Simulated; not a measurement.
## Collinear magnetic orders of CrB2

Wanted: the moments of CrB2 and the energy of each order that was tried.

Calculated with an electronic-structure code; PBE; plane-wave spin-polarised DFT, collinear, default PAW files, self-consistent single point.

### 1. Starting point

It takes space group P6/mmm (No. 191, hexagonal). The conventional cell has a = 2.970 Å, b = 2.970 Å, c = 3.070 Å, α = 90.00°, β = 90.00°, γ = 120.00°. Nearest to Cr lie 12 B at 2.30 Å. B has 3 B at 1.71 Å and 6 Cr at 2.30 Å nearest. Farther neighbours are not listed.

As a file:

```cif
data_structure
_symmetry_space_group_name_H-M 'P6/mmm'
_symmetry_Int_Tables_number 191
_cell_length_a 2.9700
_cell_length_b 2.9700
_cell_length_c 3.0700
_cell_angle_alpha 90.000
_cell_angle_beta 90.000
_cell_angle_gamma 120.000
_cell_volume 23.45
loop_
_atom_site_label
_atom_site_type_symbol
_atom_site_symmetry_multiplicity
_atom_site_Wyckoff_symbol
_atom_site_fract_x
_atom_site_fract_y
_atom_site_fract_z
_atom_site_occupancy
Cr1 Cr 1 a 0.00000 0.00000 0.00000 1
B1 B 2 d 0.33333 0.66667 0.50000 1
```

### 2. Start 1: ferro +

The density is converged from the given moments; the state reached depends on that start.

All moments start parallel, the simplest order.

input.yaml

```yaml
crystal:
  lattice:
    - [2.97, 0.0, 0.0]
    - [-1.485, 2.5720954492, 0.0]
    - [0.0, 0.0, 3.07]
  atoms:
    - { symbol: Cr, position: [0.0, 0.0, 0.0], spin: 2.5 }
    - { symbol: B, position: [0.3333333333, 0.6666666667, 0.5] }
    - { symbol: B, position: [0.6666666667, 0.3333333333, 0.5] }
magnetization:
  spin_polarized: true
kpoints:
  mp_grid: { grid: [14, 14, 12] }
hamiltonian:
  xc: pbe
scf:
  occupations: { method: fermi_dirac, width: 0.05 }
  lower_state_search: "off"
checkpoint:
  write: ground.run
  compress: false
  write_wavefunctions: false
  write_every: 100000
```

Run with:

```bash
$ dft run input.yaml --threads 2 --pin off --max-ram 5120MiB --backend cpu --events-out ev --progress --plain --runs-dir out
```

Numbers of over 12 decimals in the logs are rounded to 6 here.

Output:

```text
Engine: dft, aarch64-unknown-linux-gnu
Pseudopotentials: kind: paw
Pseudopotential: Cr, paw, valence charge 14, recommended cutoff 420 eV (normal), Cr.paw
Pseudopotential: B, paw, valence charge 3, recommended cutoff 420 eV (normal), B.paw
Functional definition: PBE
  parameter kappa = 0.804
  parameter beta = 0.066725
  exchange = pbe_x(kappa = kappa, mu = beta*pi^2/3)
  correlation = pbe_c(beta = beta)
Crystal: 3 atoms, lattice volume = 23.452 Å³
Basis set: ecut = 420 eV, 443 PW (Γ)
Bands: 16, of which v1, the nominal top of the filled ones, is band 10 counted from 1 (9 counted from 0)
Symmetry: 24 space group operations
Space group: P6/mmm (ITA 191), of the structure as read, at distance tolerance 2.9e-5 Å
Magnetic group: BNS 191.233 (UNI 1463), of the structure as read, at distance tolerance 2.9e-5 Å
k-points: 168 of 2352
Non-local potential: Cr, projectors of the file, l = 0: 3, l = 1: 2, l = 2: 3, l = 3: 1
Non-local potential: B, projectors of the file, l = 0: 2, l = 1: 2, l = 2: 1
PAW form: soft (Blöchl's): semilocal exchange-correlation on the pseudo side does not see the compensation charge
PAW one-centre angular grid: Cr, 590 points (default); XC on 64 Gauss nodes
PAW one-centre angular grid: B, 110 points (default); XC on 64 Gauss nodes
Initial density: superposition of atomic densities (chi_scale 0.1, normalization cell)
Starting moments: Σ|m| = 2.5 μB on 1 of 3 sites
Initial wavefunctions: pseudopotential atomic-orbital guess
Functional: x = pbe(κ = 0.804, μ = 0.219515), c = pbe(β = 0.066725)
SCF iter   1: F=—  HF=-3696.415260 eV  |F-HF|=—  |Δ(HF+E_count)|=         —  Δρ=2.75e-1 (↑2.75e-1 ↓8.44e-2)  dr2=3.44e1  dr2_m=2.93e0  M=0.948 μB ∫|m|=1.018 μB  β_m=0.30  ethr=3.10e-3  ⟨swp⟩=4.1  Hψ=23146  notcnv=0
preconditioner: auto → none  [metal: Δε(μ)=0.006 eV  Ē_g=11.414 eV  σ=0.050 eV  W_gap=0.03  n_scr=8 (ndim 8)  ℏωp=26.6 eV  f_vac=0.000  D(μ)=1.52/eV (n_scr^D=20)  sad-step TF]
SCF iter   2: F=—  HF=-3691.189805 eV  |F-HF|=—  |Δ(HF+E_count)|=    5.23e0  Δρ=6.81e-2 (↑6.81e-2 ↓4.31e-2)  dr2=3.03e0  dr2_m=2.73e-1  M=1.539 μB ∫|m|=1.608 μB  β_m=0.30  ethr=3.10e-3  ⟨swp⟩=3.0  Hψ=14744  notcnv=0  defer=212
SCF iter   3: F=—  HF=-3690.589419 eV  |F-HF|=—  |Δ(HF+E_count)|=   6.00e-1  Δρ=3.33e-2 (↑1.82e-2 ↓3.33e-2)  dr2=1.74e-1  dr2_m=6.36e-2  M=1.607 μB ∫|m|=1.745 μB  β_m=1.00  ethr=3.10e-3  ⟨swp⟩=2.1  Hψ=9784  notcnv=0  defer=213
SCF iter   4: F=—  HF=-3690.563759 eV  |F-HF|=—  |Δ(HF+E_count)|=   2.57e-2  Δρ=9.88e-3 (↑9.88e-3 ↓5.27e-3)  dr2=2.41e-2  dr2_m=7.13e-3  M=1.531 μB ∫|m|=1.692 μB  β_m=0.30  ethr=8.68e-4  ⟨swp⟩=2.1  Hψ=11560  notcnv=0  defer=225
SCF iter   5: F=—  HF=-3690.577230 eV  |F-HF|=—  |Δ(HF+E_count)|=   1.35e-2  Δρ=8.32e-3 (↑3.68e-3 ↓8.32e-3)  dr2=2.38e-2  dr2_m=2.95e-3  M=1.529 μB ∫|m|=1.696 μB  β_m=1.00  ethr=1.20e-4  ⟨swp⟩=2.2  Hψ=10210  notcnv=0  defer=226
SCF iter   6: F=—  HF=-3690.586276 eV  |F-HF|=—  |Δ(HF+E_count)|=   9.05e-3  Δρ=3.13e-3 (↑3.13e-3 ↓2.61e-3)  dr2=2.45e-4  dr2_m=1.69e-3  M=1.495 μB ∫|m|=1.653 μB  β_m=0.30  ethr=1.19e-4  ⟨swp⟩=2.5  Hψ=9482  notcnv=0  defer=237
SCF iter   7: F=—  HF=-3690.588303 eV  |F-HF|=—  |Δ(HF+E_count)|=   2.03e-3  Δρ=3.45e-3 (↑3.45e-3 ↓3.40e-3)  dr2=9.09e-5  dr2_m=2.47e-3  M=1.478 μB ∫|m|=1.631 μB  β_m=0.30  ethr=1.23e-6  ⟨swp⟩=2.2  Hψ=9477  notcnv=0  defer=232
Mixer restart at iter 7: flushing history
spin-set hold released at iteration 7 (site moments contracting): the magnetisation degrees of freedom join the quasi-Newton model from the next iteration; the mixer history was flushed
SCF iter   8: F=—  HF=-3690.589850 eV  |F-HF|=—  |Δ(HF+E_count)|=   1.55e-3  Δρ=3.99e-3 (↑3.31e-3 ↓3.99e-3)  dr2=1.89e-4  dr2_m=2.83e-3  M=1.463 μB ∫|m|=1.612 μB  β_m=0.46  ethr=4.54e-7  ⟨swp⟩=2.0  Hψ=8579  notcnv=0  defer=232
SCF iter   9: F=—  HF=-3690.596679 eV  |F-HF|=—  |Δ(HF+E_count)|=   6.83e-3  Δρ=8.77e-3 (↑8.77e-3 ↓1.54e-3)  dr2=1.69e-2  dr2_m=5.09e-3  M=1.392 μB ∫|m|=1.518 μB  β_m=0.51  ethr=4.54e-7  ⟨swp⟩=2.7  Hψ=10801  notcnv=0  defer=232
SCF iter  10: F=—  HF=-3690.596557 eV  |F-HF|=—  |Δ(HF+E_count)|=   1.22e-4  Δρ=4.86e-3 (↑2.23e-3 ↓4.86e-3)  dr2=2.38e-3  dr2_m=2.59e-3  M=1.340 μB ∫|m|=1.456 μB  β_m=0.41  ethr=4.54e-7  ⟨swp⟩=2.9  Hψ=11602  notcnv=0  defer=229
SCF iter  11: F=—  HF=-3690.597316 eV  |F-HF|=—  |Δ(HF+E_count)|=   7.59e-4  Δρ=1.58e-3 (↑1.35e-3 ↓1.58e-3)  dr2=2.87e-5  dr2_m=4.55e-4  M=1.275 μB ∫|m|=1.374 μB  β_m=0.71  ethr=4.54e-7  ⟨swp⟩=2.1  Hψ=9322  notcnv=0  defer=228
SCF iter  12: F=—  HF=-3690.597693 eV  |F-HF|=—  |Δ(HF+E_count)|=   3.77e-4  Δρ=3.62e-4 (↑3.62e-4 ↓3.33e-4)  dr2=2.30e-6  dr2_m=2.47e-5  M=1.232 μB ∫|m|=1.320 μB  β_m=0.85  ethr=1.44e-7  ⟨swp⟩=2.3  Hψ=9078  notcnv=0  defer=231
SCF iter  13: F=—  HF=-3690.597727 eV  |F-HF|=—  |Δ(HF+E_count)|=   3.37e-5  Δρ=7.61e-5 (↑7.38e-5 ↓7.61e-5)  dr2=1.36e-6  dr2_m=4.89e-7  M=1.217 μB ∫|m|=1.301 μB  β_m=0.78  ethr=1.15e-8  ⟨swp⟩=2.4  Hψ=8993  notcnv=0  defer=232
iter 14 did not close the SCF: its close was put off for a magnetic moment that had not settled (scf_convergence_deferred on its scf_iter line)
SCF iter  14: F=-3690.597727 eV  HF=-3690.597727 eV  |F-HF|=3.16e-8  |Δ(HF+E_count)|=   7.74e-8  Δρ=1.87e-5 (↑1.54e-5 ↓1.87e-5)  dr2=1.84e-8  dr2_m=5.91e-8  M=1.216 μB ∫|m|=1.300 μB  β_m=0.84  ethr=5.00e-10  ⟨swp⟩=1.3  Hψ=15148  notcnv=0
SCF iter  15: F=-3690.597727 eV  HF=-3690.597727 eV  |F-HF|=1.62e-9  |Δ(HF+E_count)|=   9.52e-8  Δρ=6.24e-6 (↑3.55e-6 ↓6.24e-6)  dr2=5.01e-9  dr2_m=3.97e-9  M=1.217 μB ∫|m|=1.301 μB  ethr=9.18e-11  ⟨swp⟩=1.0  Hψ=15336  notcnv=0
SCF 1 converged in 15 iterations: F = -3690.597727 eV  dr2 = 5.01e-9
  greatest PAW one-centre occupation: 1.000 electrons in one spin orbital (limit 2), on the Cr atom at site 0 (counted from 0), in its partial waves of l = 0
SCF converged after 15 iterations
Magnetization: 1.2167 μB (10.6084 up, 9.3916 down)
Absolute magnetization: 1.3007 μB (∫|ρ↑−ρ↓|, with the PAW one-centre terms)
Spin contamination: 0.0162 ħ² per cell (⟨S²⟩ above its minimum at these occupations)
Per-site moments (μB) at R_I (Å): [(1.149974, 0.949335), (-0.011682, 0.707326), (-0.011682, 0.707326)]
Free energy (F): -3690.597727 eV
Harris-Foulkes:  -3690.597727 eV  (|F-HF|=1.62e-9)
Internal energy: -3690.580271 eV  (E = F + TS)
E sigma→0 (E₀):  -3690.588999 eV
Entropy (-TS):   -0.017455 eV (-5.818 meV/atom)
Fermi energy:    16.470519 eV
--- Per-component energies (eV) ---
  E_band       = -138.859610
  E_kinetic    = 445.350430
  E_local      = -1464.099452  (includes V_loc(G=0)·N_el)
  E_nonlocal   = 102.124693
  E_hartree    = 640.378039
  E_xc         = -205.740594
  E_vxc        = -256.880404  (∫ρ·V_xc dr)
  E_paw        = -1353.240061  (= ΣΔE_a)
  E_vpaw       = -246.113354  (= ΣTr[D̂ρ^β])
  E_aug_tail   = 0.000403  (compensation charges beyond the density's cutoff)
  E_ewald      = -1855.353730
  E_smearing   = -0.017455  (= −TS)
  E_closure    = 0.000000  (closes the sum)
  Σ components = -3690.597727   (vs F -3690.597727, Δ=0.00e0)
```

The job ended after 5.1 s (2 threads of Arm Neoverse V2, shared host; peak memory 0.35 GiB).

Site moment by atom:

```tsv
atom	site moment (μB)
Cr1	1.15
B2	-0.01
B3	-0.01
```

The run ends ferromagnetic, with moments up to 1.15 μB.

### 3. Run 2 (antiferro q=(0,1/2,0) +−)

Wavevectors q are in fractions of the reciprocal vectors of the first cell as typed.

Opposed moments come next; the k mesh has the same density, so that energies compare.

This order needs a doubled cell of 6 atoms.

input.yaml, the sections that differ from step 2:

```yaml
crystal:
  lattice:
    - [2.97, 0.0, 0.0]
    - [-2.97, 5.1441908984, 0.0]
    - [0.0, 0.0, 3.07]
  atoms:
    - { symbol: Cr, position: [0.0, 0.0, 0.0], spin: 2.5 }
    - { symbol: Cr, position: [0.0, 0.5, 0.0], spin: -2.5 }
    - { symbol: B, position: [0.3333333333, 0.3333333334, 0.5] }
    - { symbol: B, position: [0.3333333333, 0.8333333333, 0.5] }
    - { symbol: B, position: [0.6666666667, 0.1666666666, 0.5] }
    - { symbol: B, position: [0.6666666667, 0.6666666666, 0.5] }
kpoints:
  mp_grid: { grid: [14, 7, 12] }
output:
  write_density: true
  write_potential: true
  elf: true
  volumetric_format: npy
# magnetization, hamiltonian, scf, checkpoint: as in step 2
```

Output:

```text
[...]
Crystal: 6 atoms, lattice volume = 46.904 Å³
Basis set: ecut = 420 eV, 895 PW (Γ)
Bands: 29, of which v1, the nominal top of the filled ones, is band 20 counted from 1 (19 counted from 0)
Symmetry: 8 space group operations
[...]
k-points: 224 of 1176
[...]
Starting moments: Σ|m| = 5 μB on 2 of 6 sites
Starting magnetic order: antiferromagnet; a translation exchanges its spin sublattices: spin-degenerate at every k-point
[...]
WARN: the translation (0, 0.5, 0) carries every atom to within crystal.symmetry.tolerance of an atom of its element with the starting moment reversed, but both spin channels are solved: site 2 translated lies 7.07e-11 (fractional; 2.57e-10 Å) from site 3 (counted from 0 in this solve's list of atoms, which can differ from the deck's where the deck declares a space group, asks for a supercell or sets defects), and one [...]
SCF iter   1: F=—  HF=-7392.928083 eV  |F-HF|=—  |Δ(HF+E_count)|=         —  Δρ=2.00e-1 (↑2.00e-1 ↓2.00e-1)  dr2=6.84e1  dr2_m=5.42e0  M=0.000 μB ∫|m|=2.207 μB  β_m=0.30  ethr=3.10e-3  ⟨swp⟩=6.0  Hψ=50996  notcnv=0  defer=63
[...]
spin=Collinear: Kerker preconditioning applied to the charge; magnetization (m = ρ↑ − ρ↓) channel mixes plain (no charge-response kernel on spin).
SCF iter   2: F=—  HF=-7382.487000 eV  |F-HF|=—  |Δ(HF+E_count)|=    1.04e1  Δρ=5.69e-2 (↑5.69e-2 ↓5.69e-2)  dr2=6.23e0  dr2_m=5.26e-1  M=0.000 μB ∫|m|=3.384 μB  β_m=0.30  ethr=3.10e-3  ⟨swp⟩=3.6  Hψ=33483  notcnv=0  defer=706
[...]
SCF iter  16: F=-7381.282952 eV  HF=-7381.282952 eV  |F-HF|=5.95e-8  |Δ(HF+E_count)|=   4.27e-9  Δρ=5.54e-6 (↑5.54e-6 ↓4.00e-6)  dr2=6.09e-8  dr2_m=3.86e-10  M=-0.000 μB ∫|m|=2.893 μB  ethr=8.70e-11  ⟨swp⟩=1.0  Hψ=33746  notcnv=0
SCF 1 converged in 16 iterations: F = -7381.282952 eV  dr2 = 6.09e-8
[...]
SCF converged after 16 iterations
an eigenvalue changed by more than its tolerance at an iteration that met the thresholds in force, so the SCF went on 1 time: the last check found none over its tolerance
Magnetization: -0.0001 μB (19.9999 up, 20.0001 down)
Absolute magnetization: 2.8945 μB (∫|ρ↑−ρ↓|, with the PAW one-centre terms)
[...]
Per-site moments (μB) at R_I (Å): [(1.247094, 0.949335), (-1.247218, 0.949335), (0.00667096, 0.707326), (-0.00666839, 0.707326), (-0.00666839, 0.707326), (0.00667096, 0.707326)]
Free energy (F): -7381.282952 eV
[...]
Internal energy: -7381.257130 eV  (E = F + TS)
E sigma→0 (E₀):  -7381.270041 eV
Entropy (-TS):   -0.025822 eV (-4.304 meV/atom)
Fermi energy:    16.533934 eV
[...]
--- Band table (eV; the first three rows and the last of 448) ---
  k-point 0 ↑: bands = [... 16 lower, 13.7128, 13.7538, 15.8520, 16.4588, 16.7632, 16.9185, 17.6372, 18.9335, ... 5 higher]
  k-point 1 ↑: bands = [... 16 lower, 13.2925, 14.4998, 15.9481, 16.2939, 16.7367, 16.9192, 17.5493, 18.7737, ... 5 higher]
  k-point 2 ↑: bands = [... 16 lower, 13.3316, 15.0900, 15.8381, 15.9027, 16.9116, 17.0528, 17.3705, 18.3416, ... 5 higher]
  k-point 223 ↓: bands = [... 16 lower, 12.3516, 12.9052, 16.1188, 16.9416, 17.9116, 18.1395, 18.2384, 18.8188, ... 5 higher]
```

Wall time 30 s (2 threads); peak memory 0.65 GiB.

Site moment by atom:

```tsv
atom	site moment (μB)
Cr1	1.25
Cr2	-1.25
B3	0.01
B4	-0.01
B5	-0.01
B6	0.01
```

The run ends antiferromagnetic, with moments up to 1.25 μB, 14.6 meV an atom below the first run in free energy.

### 4. Start 3: antiferro q=(0,1/2,1/2) +−

A self-consistent run from these starting moments shows which magnetic state they lead to.

The cell is doubled to 6 atoms to hold this order.

This run holds the same structure in another cell (c 3.070 → 4.272 Å, α 90.0 → 45.9°, β 90.0 → 110.3°).

input.yaml, the sections that differ from step 3:

```yaml
crystal:
  lattice:
    - [2.97, 0.0, 0.0]
    - [-2.97, 5.1441908984, 0.0]
    - [-1.485, 2.5720954492, 3.07]
  atoms:
    - { symbol: Cr, position: [0.0, 0.0, 0.0], spin: 2.5 }
    - { symbol: Cr, position: [0.0, 0.5, 0.0], spin: -2.5 }
    - { symbol: B, position: [0.3333333333, 0.0833333333, 0.5] }
    - { symbol: B, position: [0.3333333333, 0.5833333333, 0.5] }
    - { symbol: B, position: [0.6666666667, 0.9166666666, 0.5] }
    - { symbol: B, position: [0.6666666667, 0.4166666666, 0.5] }
kpoints:
  mp_grid: { grid: [14, 14, 14] }
# magnetization, hamiltonian, scf, checkpoint: as in step 3
# output: removed
```

Output:

```text
[...]
Crystal: 6 atoms, lattice volume = 46.904 Å³
Basis set: ecut = 420 eV, 907 PW (Γ)
Bands: 29, of which v1, the nominal top of the filled ones, is band 20 counted from 1 (19 counted from 0)
Symmetry: 8 space group operations
[...]
k-points: 428 of 2744
[...]
Starting moments: Σ|m| = 5 μB on 2 of 6 sites
[...]
Per-site moments (μB) at R_I (Å): [(1.362129, 0.949335), (-1.362129, 0.949335), (5.202141362418223e-17, 0.707326), (-3.8453692814622124e-17, 0.707326), (5.745815067394257e-17, 0.707326), (-5.788235536183935e-17, 0.707326)]
Free energy (F): -7381.179407 eV
[...]
Internal energy: -7381.150518 eV  (E = F + TS)
E sigma→0 (E₀):  -7381.164963 eV
Entropy (-TS):   -0.028889 eV (-4.815 meV/atom)
Fermi energy:    16.598639 eV
[...]
[key lines of the parts left out:]
SCF converged after 14 iterations
Magnetization: 0.0000 μB (20.0000 up, 20.0000 down)
```

Run time: 23 s. Hardware: 2 threads; peak memory 0.86 GiB.

Site moment by atom:

```tsv
atom	site moment (μB)
Cr1	1.36
Cr2	-1.36
B3	0.00
B4	0.00
B5	0.00
B6	0.00
```

The run ends antiferromagnetic, with moments up to 1.36 μB, 2.67 meV an atom above the first run in free energy.

### 5. Start 4: antiferro q=(0,0,1/2) +−

This order needs a doubled cell of 6 atoms.

This run holds the same structure in another cell (b 5.940 → 2.970 Å, c 4.272 → 6.140 Å, α 45.9 → 90.0°, β 110.3 → 90.0°).

input.yaml, the sections that differ from step 4:

```yaml
crystal:
  lattice:
    - [2.97, 0.0, 0.0]
    - [-1.485, 2.5720954492, 0.0]
    - [0.0, 0.0, 6.14]
  atoms:
    - { symbol: Cr, position: [0.0, 0.0, 0.0], spin: 2.5 }
    - { symbol: Cr, position: [0.0, 0.0, 0.5], spin: -2.5 }
    - { symbol: B, position: [0.3333333333, 0.6666666667, 0.25] }
    - { symbol: B, position: [0.3333333333, 0.6666666667, 0.75] }
    - { symbol: B, position: [0.6666666667, 0.3333333333, 0.25] }
    - { symbol: B, position: [0.6666666667, 0.3333333333, 0.75] }
kpoints:
  mp_grid: { grid: [14, 14, 6] }
# magnetization, hamiltonian, scf, checkpoint: as in step 4
```

Output:

```text
[...]
Crystal: 6 atoms, lattice volume = 46.904 Å³
Basis set: ecut = 420 eV, 909 PW (Γ)
Bands: 29, of which v1, the nominal top of the filled ones, is band 20 counted from 1 (19 counted from 0)
Symmetry: 24 space group operations
[...]
k-points: 96 of 1176
[...]
Starting moments: Σ|m| = 5 μB on 2 of 6 sites
[...]
Per-site moments (μB) at R_I (Å): [(1.363568, 0.949335), (-1.363757, 0.949335), (4.212017772427691e-6, 0.707326), (4.21201777245046e-6, 0.707326), (4.212017772434202e-6, 0.707326), (4.2120177724537566e-6, 0.707326)]
Free energy (F): -7381.139148 eV
[...]
Internal energy: -7381.087676 eV  (E = F + TS)
E sigma→0 (E₀):  -7381.113412 eV
Entropy (-TS):   -0.051472 eV (-8.579 meV/atom)
Fermi energy:    16.469145 eV
[...]
[key lines of the parts left out:]
SCF converged after 23 iterations
Magnetization: -0.0002 μB (19.9999 up, 20.0001 down)
```

The job ended after 14 s (2 threads; peak memory 0.45 GiB; 28 s of CPU time).

The run ends antiferromagnetic, with moments up to 1.36 μB, 9.38 meV an atom above the first run in free energy.

### 6. Ranking

Lowest of the starts tried; no proof of the ground state. Ranking, by row:

```tsv
typed order	final state	order kept	energy over the lowest (meV an atom)	energy (meV a magnetic atom)	largest moment (μB)	net moment (μB a cell)	atoms
antiferro q=(0,1/2,0) +-	antiferromagnetic	yes	0	0	1.247	0	6
ferro +	ferromagnetic	yes	14.58	43.75	1.15	1.217	3
antiferro q=(0,1/2,1/2) +-	antiferromagnetic	yes	17.26	51.77	1.362	0	6
antiferro q=(0,0,1/2) +-	antiferromagnetic	yes	23.97	71.9	1.364	0	6
```

### 7. Check by the couplings

Couplings from a run on the lowest state (constrained moments), the nearest shells, then any above a tenth of the largest J:

```tsv
pair	distance (Å)	mean J (meV)	range within the shell (meV)
Cr–Cr	2.97	0.815	6.9
Cr–Cr	3.07	7.23	0
Cr–Cr	4.27	-2.76	2.5
Cr–Cr	5.14	-1.65	1.7
Cr–Cr	5.94	-0.610	2.0
Cr–Cr	5.99	0.961	0.17
Cr–Cr	6.14	0.280	0
Cr–Cr	6.69	0.0515	0.18
```

With E = −Σ J e·e over ordered pairs, summed pair by pair out to 10.29 Å, the orders cost (meV a magnetic atom):

```tsv
typed order	self-consistent	from the couplings
antiferro q=(0,1/2,0) +-	0.0	0.0
ferro +	43.7	44.1
antiferro q=(0,1/2,1/2) +-	51.8	19.2
antiferro q=(0,0,1/2) +-	71.9	39.2
```

### 8. Results

| Quantity | Value |
| --- | --- |
| lowest state found | antiferromagnetic (typed antiferro q=(0,1/2,0) +−) |
| largest site moment in that state | 1.25 μB |
| net moment a cell in that state | 0 μB |
| next state | ferromagnetic, 43.7 meV a magnetic atom higher |

In words: Of the runs that finished, the antiferromagnetic state from the start «antiferro q=(0,1/2,0) +−» lies lowest, with moments up to 1.25 μB, 44 meV a magnetic atom below the next, a ferromagnetic state. A coupling run on the lowest state with moments reads a negative rotation (-16 meV a cell at q = (0.29, -0.29, 0.00) of its cell, a point of a coarse mesh), so another order, collinear or not, may lie lower; for orders in the ranking the self-consistent energies outweigh this reading. The couplings rank the orders otherwise than the self-consistent runs; why was not tested.

Caveats: The k meshes of the cells are not all equivalent, which blurs small differences. Only free energies at a smearing of 0.05 eV are compared; with states at the Fermi level the differences shift at zero width. Only 4 distinct collinear end states were compared; further patterns, canted and longer-period orders are not in the ranking. The cell is a database entry; whether it is the phase that this substance takes at low temperature was not checked, so the results belong to this structure alone. The program's own search for lower states was off in the run that this rests on.

[Logs and program files are shortened in this print: banners, set-up blocks, solver, clock and traceback lines can be left out without a mark of their own.]

[Logs are printed without paths, hosts, clocks, repeated set-up lines and the standing remarks that a program may print on its own settings, such as how far it seeks lower states.]

[Hosts, paths, dates, database ids (printed as entryN), source tags and the programs' standing remarks are cut or masked in the printed files.]

[Where a cell is said to come from a database of computed structures, the database is the Materials Project.]
